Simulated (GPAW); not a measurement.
## TlBr (Fm-3m): G0W0 on several meshes in GPAW

Aim: the GW shift of TlBr (Fm-3m) against the k mesh.

Program: GPAW 26.7.0. Level of theory: LDA and many-body steps on it, plane waves. Results are calculated unless marked as measured.

Report form: the programs' logs are mostly left out.

## 1. The starting structure

The structure is cubic, space group Fm-3m (No. 225). Conventional cell: a = 6.684 Å, b = 6.684 Å, c = 6.684 Å, α = 90.00°, β = 90.00°, γ = 90.00°. Tl has 6 Br at 3.34 Å nearest. Nearest to Br lie 6 Tl at 3.34 Å. Farther neighbours and most contacts between anions are not listed.

As a file:

```xyz
2
Lattice="0.0000 3.3420 3.3420 3.3420 0.0000 3.3420 3.3420 3.3420 0.0000" Properties=species:S:1:pos:R:3 pbc="T T T"
Tl    0.0000    0.0000    0.0000
Br    3.3420    3.3420    3.3420
```

The cell and positions are those that the Materials Project relaxed with its own functionals (PBE, PBE+U or r2SCAN), kept fixed. This is not the form that TlBr usually takes at ambient conditions. Spin-orbit coupling is left out unless a step names it.

## 2. Empty states on the mesh, 4×4×4 mesh, 353 bands

This step: GPAW 26.7.0; DFT, LDA, plane waves, PAW.

The sums over transitions need many empty states on a uniform mesh; this step solves for them.

Input file run.py:

```python
import json
import numpy as np
from gpaw.mpi import world
from gpaw import GPAW

calc = GPAW('gs.gpw').fixed_density(kpts={'size': (4, 4, 4), 'gamma': True},
    parallel={'domain': 1, 'band': 1},
    txt='nscf.txt')
calc.diagonalize_full_hamiltonian(nbands=353)
calc.write('full.gpw', mode='all')
res = {}
kpts = calc.get_ibz_k_points()
res['kpts'] = kpts
res['eigenvalues'] = [calc.get_eigenvalues(kpt=k) for k in range(len(kpts))]
res['n_electrons'] = calc.get_number_of_electrons()

if world.rank == 0:
    with open('result.json', 'w') as f:
        json.dump(res, f, default=lambda x: x.tolist())
```

The run is started by

```
mpirun -n 4 gpaw python run.py
```

Elapsed: 14 s, on 4 MPI ranks of Arm Neoverse V1, shared host; peak memory 1.5 GiB; 54 s of CPU time.

Numbers from this step:

```yaml
gap: 1.916 eV
k_of_the_valence_top: 0.5, 0.5, 0.5
k_of_the_conduction_bottom: 0.5, 0.5, 0.5
least_direct_gap: 1.916 eV
k_points_computed: 8
lowest_point_of_the_top_converged_band_above_the_valence_top: 153.0603 eV
```

On this mesh the gap is 1.916 eV.

## 3. 4×4×4

Now the one-shot GW correction: screening in the RPA, then the self-energy of the levels asked for.

This step: G0W0 on LDA, plane waves, PAW.

Input file run.py:

```python
import json
import numpy as np
from gpaw.mpi import world
from gpaw.response.g0w0 import G0W0

gw = G0W0('full.gpw',
    filename='gw',
    kpts=[0, 7],
    bands=(8, 12),
    ecut=96,
    nbands=159,
    integrate_gamma='WS',
    ppa=True)
gw.calculate()
res = {mode: {k: v for k, v in r.items() if k != 'sigma_eskwn'}
       for mode, r in gw.all_results.items()}

if world.rank == 0:
    with open('result.json', 'w') as f:
        json.dump(res, f, default=lambda x: x.tolist())
```

The run is started by

```
mpirun -n 4 gpaw python run.py
```

Elapsed: 44 s, on 4 MPI ranks; peak memory 1.3 GiB; 2.9 min of CPU time.

This step gave:

```yaml
g0w0_gap_on_the_points_computed: 3.042 eV
least_direct_g0w0_gap_on_the_computed_points: 3.042 eV
z_at_the_valence_top: 0.8002
z_at_the_conduction_bottom: 0.8305
starting_gap_on_the_mesh: 1.916 eV
k_of_the_valence_top: 0.5, 0.5, 0.5
k_of_the_conduction_bottom: 0.5, 0.5, 0.5
```

The gap on the mesh goes from 1.92 eV to 3.04 eV, a correction of +1.13 eV.

## 4. Empty states on the mesh, 2×2×2 mesh, 169 bands

This step: DFT, LDA, plane waves, PAW.

Input file run.py:

```python
import json
import numpy as np
from gpaw.mpi import world
from gpaw import GPAW

calc = GPAW('gs.gpw').fixed_density(kpts={'size': (2, 2, 2), 'gamma': True},
    parallel={'domain': 1, 'band': 1},
    txt='nscf.txt')
calc.diagonalize_full_hamiltonian(nbands=169)
calc.write('full.gpw', mode='all')
res = {}
kpts = calc.get_ibz_k_points()
res['kpts'] = kpts
res['eigenvalues'] = [calc.get_eigenvalues(kpt=k) for k in range(len(kpts))]
res['n_electrons'] = calc.get_number_of_electrons()

if world.rank == 0:
    with open('result.json', 'w') as f:
        json.dump(res, f, default=lambda x: x.tolist())
```

The run is started by

```
mpirun -n 3 gpaw python run.py
```

Run time: 8.2 s. Hardware: 3 MPI ranks; peak memory 0.97 GiB; 24 s of CPU time.

This step gave:

```yaml
gap: 1.916 eV
k_of_the_valence_top: 0.5, 0.5, 0.5
k_of_the_conduction_bottom: 0.5, 0.5, 0.5
least_direct_gap: 1.916 eV
k_points_computed: 3
lowest_point_of_the_top_converged_band_above_the_valence_top: 89.1096 eV
```

On this mesh the gap is 1.916 eV.

## 5. 2×2×2

This step: G0W0 on LDA, plane waves, PAW.

Input file run.py:

```python
import json
import numpy as np
from gpaw.mpi import world
from gpaw.response.g0w0 import G0W0

gw = G0W0('full.gpw',
    filename='gw',
    kpts=[0, 2],
    bands=(8, 12),
    ecut=96,
    nbands=159,
    integrate_gamma='WS',
    ppa=True)
gw.calculate()
res = {mode: {k: v for k, v in r.items() if k != 'sigma_eskwn'}
       for mode, r in gw.all_results.items()}

if world.rank == 0:
    with open('result.json', 'w') as f:
        json.dump(res, f, default=lambda x: x.tolist())
```

The run is started by

```
mpirun -n 4 gpaw python run.py
```

Elapsed: 8.9 s, on 4 MPI ranks; peak memory 1.3 GiB.

Numbers from this step:

| Property | Result |
| --- | --- |
| G0W0 gap on the points computed | 2.983 eV |
| least direct G0W0 gap on the computed points | 2.983 eV |
| Z at the valence top | 0.7941 |
| Z at the conduction bottom | 0.8206 |
| starting gap on the mesh | 1.916 eV |
| k of the valence top | 0.5, 0.5, 0.5 |
| k of the conduction bottom | 0.5, 0.5, 0.5 |

Against G0W0 in GPAW (4×4×4 mesh, 159 bands, screening to 96 eV, Godby-Needs plasmon pole), the gap moves by −0.059 eV.

## 6. The runs together

Times are wall times on 4 MPI ranks of Arm Neoverse V1, shared host, good to a factor of about two.

```tsv
run	mesh	bands	screening cutoff (eV)	DFT gap (eV)	gap on the mesh (eV)	direct (eV)	time
4×4×4	4×4×4	159	96	1.916	3.042	3.042	44 s
2×2×2	2×2×2	159	96	1.916	2.983	2.983	8.9 s
```

## 7. Summary of results

| Item | Value |
| --- | --- |
| 4×4×4 | 3.042 eV |
| 2×2×2 | 2.983 eV |
| known limits | not at the basis limit; no spin-orbit coupling; coarse k mesh |

In words: 2×2×2: −0.059 eV against 4×4×4. Bands and cutoff are finite, so the gap is not at the basis limit. The miss can reach some tenths of an eV and take either sign; the mesh is an error of its own. These stock PAW sets were not made for GW; the filled d or f shell of Br lies in the frozen core, which bears on start and correction. In the G0W0 runs levels were corrected at 2 k points alone, so a gap called «on the mesh» is the least over those, and an edge elsewhere would be missed. Where an edge is built on 6p states of lead, bismuth or thallium, scalar-relativistic gaps usually stand too wide, by a few tenths to over one eV. The many-body steps are scalar-relativistic: spin-orbit coupling is not in them.

[Paths, hosts, dates, memory and timing lines, banners, echoed tables and standing remarks are left out of the program output.]

[Logs are printed without paths, hosts, clocks, repeated set-up lines and the standing remarks that a program may print on its own settings, such as how far it seeks lower states.]

[Runs of the session that timed out or met a known fault of the program may be left out.]

[Hosts, paths, dates, database ids (printed as entryN), source tags and the programs' standing remarks are cut or masked in the printed files.]
